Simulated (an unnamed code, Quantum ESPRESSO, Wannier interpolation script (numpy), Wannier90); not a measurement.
# MgCd: intrinsic spin Hall effect, part 2 of 2

How well does MgCd turn a charge current into a spin current?

unnamed code; PBE, plane waves, spinors with spin–orbit coupling; Wannier interpolation.

So far. Step 2 (Self-consistent run): The run, held to time reversal, converged; its Fermi energy lies at 10.64 eV on this program's zero.

## (5) A changed input

Level of this step: Wannier interpolation of PBE plane-wave DFT on spinors with spin-orbit coupling, PAW potentials; rigid bands, intrinsic parts (Wannier interpolation script (numpy)).

One choice of the model is changed to see whether the results hang on it: a narrow outer window.

berry.in reads:

```
seed = w
model = projections
fermi_energy = 10.63910
temperature = 300
threads = 2
electrons = 14
meshes = 35 35 21  75 75 45
reduce_mesh = true
frozen_window = 0.81 13.64
subspace_iterations = 15
spread_steps = 150
start = atomic
broadening = 0.1
outer_window = 0.81 23.48
bands_file = bands.tsv
path = 0 0 0  0.5 -0 0  0.33333333 0.33333333 0  0 0 0  0 0 0.5  0.5 -0 0.5
check_window = 1.5
```

On the command line:

```sh
$ python berry.py berry.in
```

Log:

```text
Wannier interpolation of Berry-phase quantities

 bands 82, functions 26, k-points 75 (5 5 3), neighbours 8
 states in the outer window: 26 to 30; frozen: 14 to 20
 subspace: Omega_I = 38.2967 A^2 after 15 iterations; least singular value of the projections 5.38e-13; spread descent 101 steps; share on the trial orbitals 0.9854
 total spread 68.5597 A^2
   n      centre (A)                     spread (A^2)
   1   -0.0001   -0.0489    2.4534     2.6655
   2    0.0001   -0.0489    2.4566     2.6640
   3   -0.0001   -0.0030    2.5293     4.8714
   4    0.0002   -0.0030    2.5105     4.8742
   5   -0.0003   -0.1645    2.4453     4.1379
   6    0.0002   -0.1647    2.4479     4.1375
[...]
sums are averaged over 24 operations of the point group (12 with time reversal)
 Fermi level of the model for 14 electrons at 300 K: 10.5050 eV (-134 meV from the typed one)

 bands on the path within 1.5 eV of the Fermi level: miss against the run's own, r.m.s. 152.0 meV, largest 476 meV (286 levels)
 model ready after 9 s

 anomalous Hall conductivity at the Fermi level (S/cm)
   mesh            T = 0: yz          zx          xy    |  T: yz          zx          xy       seconds   points summed
   35   35   21          0.0         0.0         0.0  |         0.0         0.0         0.0      18.7     25725
   75   75   45          0.0         0.0         0.0  |         0.0         0.0         0.0      11.9     16200
 mesh 35 35 21: spin Hall z:xy x:yz y:zx     -36.1    -112.9    -148.9; orbital    -195.9      59.2     412.0; Nernst   0.000   0.000   0.000
 mesh 75 75 45: spin Hall z:xy x:yz y:zx      -7.3     -99.7    -346.1; orbital    -164.8      90.6     477.2; Nernst   0.000   0.000   0.000
 largest part removed by the averaging on the shifted mesh 35 35 21 (noise of model and mesh): ahc 37, shc 134, ohc 133

 at the Fermi level, T = 300 K: states below 13.998, density of states 0.735 /eV a cell
[...]
plasma energies xx yy zz (eV):    7.638    7.638    8.369
[...]
spin Hall conductivity ((hbar/e) S/cm); rows current, columns field
   x         0.0        0.0        0.0
             0.0        0.0      -99.7
             0.0      346.1        0.0
   y         0.0        0.0       99.7
             0.0        0.0        0.0
          -346.1        0.0        0.0
   z         0.0       -7.3        0.0
             7.3        0.0        0.0
             0.0        0.0        0.0
 orbital (atom-centred) Hall conductivity ((hbar/e) S/cm); rows current, columns field
   x         0.0        0.0        0.0
             0.0        0.0       90.6
             0.0     -477.2        0.0
   y         0.0        0.0      -90.6
             0.0        0.0        0.0
           477.2        0.0        0.0
   z         0.0     -164.8        0.0
           164.8        0.0        0.0
             0.0        0.0        0.0
[...]
done after 40 s
```

Elapsed: 40 s, on 2 threads of Arm Neoverse V1, shared host; peak memory 0.35 GiB.

Read from the output:

- gauge-invariant spread: 38.30 Å²
- miss along the path near the Fermi energy, r.m.s.: 0.1520 eV
- miss along the path near the Fermi energy, largest: 0.4764 eV
- total spread: 68.56 Å²

The miss along the path goes from 162 to 152 meV r.m.s. That is beyond the limits, so its sums don't count.

## (6) Another try

The frozen window is ended under the Fermi energy on purpose, to show what it protects.

Changes to berry.in since step 5:

```diff
@@ -8,3 +8,3 @@
 reduce_mesh = true
-frozen_window = 0.81 13.64
+outer_window = 0.81 42.27
 subspace_iterations = 15
@@ -13,3 +13,3 @@
 broadening = 0.1
-outer_window = 0.81 23.48
+frozen_window = 0.81 10.14
 bands_file = bands.tsv
```

On the command line:

```sh
$ python berry.py berry.in
```

Log:

```text
Wannier interpolation of Berry-phase quantities

 bands 82, functions 26, k-points 75 (5 5 3), neighbours 8
 states in the outer window: 58 to 64; frozen: 12 to 16
 subspace: Omega_I = 21.0797 A^2 after 15 iterations; least singular value of the projections 1.46e-01; spread descent 150 steps; share on the trial orbitals 0.9810
 total spread 27.5365 A^2
   n      centre (A)                     spread (A^2)
   1   -0.5391   -0.3161    2.7174     1.3647
   2    0.5604   -0.3353    2.6472     1.3642
   3   -0.0636   -0.0111    1.9064     1.4663
   4   -0.0007   -0.0002    1.9154     1.4795
   5    0.5669   -0.3227    2.5902     1.3818
   6   -0.5628   -0.3173    2.6400     1.3733
[...]
sums are averaged over 24 operations of the point group (12 with time reversal)
 Fermi level of the model for 14 electrons at 300 K: 11.1113 eV (+472 meV from the typed one)

 bands on the path within 1.5 eV of the Fermi level: miss against the run's own, r.m.s. 571.4 meV, largest 1318 meV (255 levels)
 model ready after 13 s

 anomalous Hall conductivity at the Fermi level (S/cm)
   mesh            T = 0: yz          zx          xy    |  T: yz          zx          xy       seconds   points summed
   35   35   21          0.0         0.0         0.0  |         0.0         0.0         0.0      18.7     25725
   75   75   45          0.0         0.0         0.0  |         0.0         0.0         0.0      11.8     16200
 mesh 35 35 21: spin Hall z:xy x:yz y:zx       5.0      86.7       0.7; orbital    -328.5    -890.2    -516.6; Nernst   0.000   0.000   0.000
 mesh 75 75 45: spin Hall z:xy x:yz y:zx     -37.6      59.0      -3.9; orbital    -328.4    -895.6    -525.7; Nernst   0.000   0.000   0.000
 largest part removed by the averaging on the shifted mesh 35 35 21 (noise of model and mesh): ahc 24, shc 35, ohc 21

 at the Fermi level, T = 300 K: states below 13.996, density of states 0.483 /eV a cell
[...]
plasma energies xx yy zz (eV):    8.640    8.640    9.141
[...]
spin Hall conductivity ((hbar/e) S/cm); rows current, columns field
   x         0.0        0.0        0.0
             0.0        0.0       59.0
             0.0        3.9        0.0
   y         0.0        0.0      -59.0
             0.0        0.0        0.0
            -3.9        0.0        0.0
   z         0.0      -37.6        0.0
            37.6        0.0        0.0
             0.0        0.0        0.0
 orbital (atom-centred) Hall conductivity ((hbar/e) S/cm); rows current, columns field
   x         0.0        0.0        0.0
             0.0        0.0     -895.6
             0.0      525.7        0.0
   y         0.0        0.0      895.6
             0.0        0.0        0.0
          -525.7        0.0        0.0
   z         0.0     -328.4        0.0
           328.4        0.0        0.0
             0.0        0.0        0.0
[...]
done after 44 s
```

It took 44 s on 2 threads; peak memory 0.35 GiB; 76 s of CPU time.

This step gave:

* gauge-invariant spread: 21.08 Å²
* miss along the path near the Fermi energy, r.m.s.: 0.5714 eV
* miss along the path near the Fermi energy, largest: 1.318 eV
* total spread: 27.54 Å²

The miss along the path goes from 162 to 571 meV r.m.s. This model isn't held to the run's states at the Fermi energy, so its sums don't count.

## (7) Results

| Property | Result |
| --- | --- |
| Hall conductivities | none obtained |

In words: No Hall value is taken from this chain: the model missed its limits, as told above.

[Logs and program files are shortened in this print: banners, set-up blocks, solver, clock and traceback lines can be left out without a mark of their own.]

[Logs are printed without paths, hosts, clocks, repeated set-up lines and the standing remarks that a program may print on its own settings, such as how far it seeks lower states.]

[Hosts, paths, dates, database ids (printed as entryN), source tags and the programs' standing remarks are cut or masked in the printed files.]

[Where a cell is said to come from a database of computed structures, the database is the Materials Project.]

[Lattice constants of own cells that a recipe calls measured were typed without a cited source.]

[This study's Quantum ESPRESSO runs used version 7.5.]
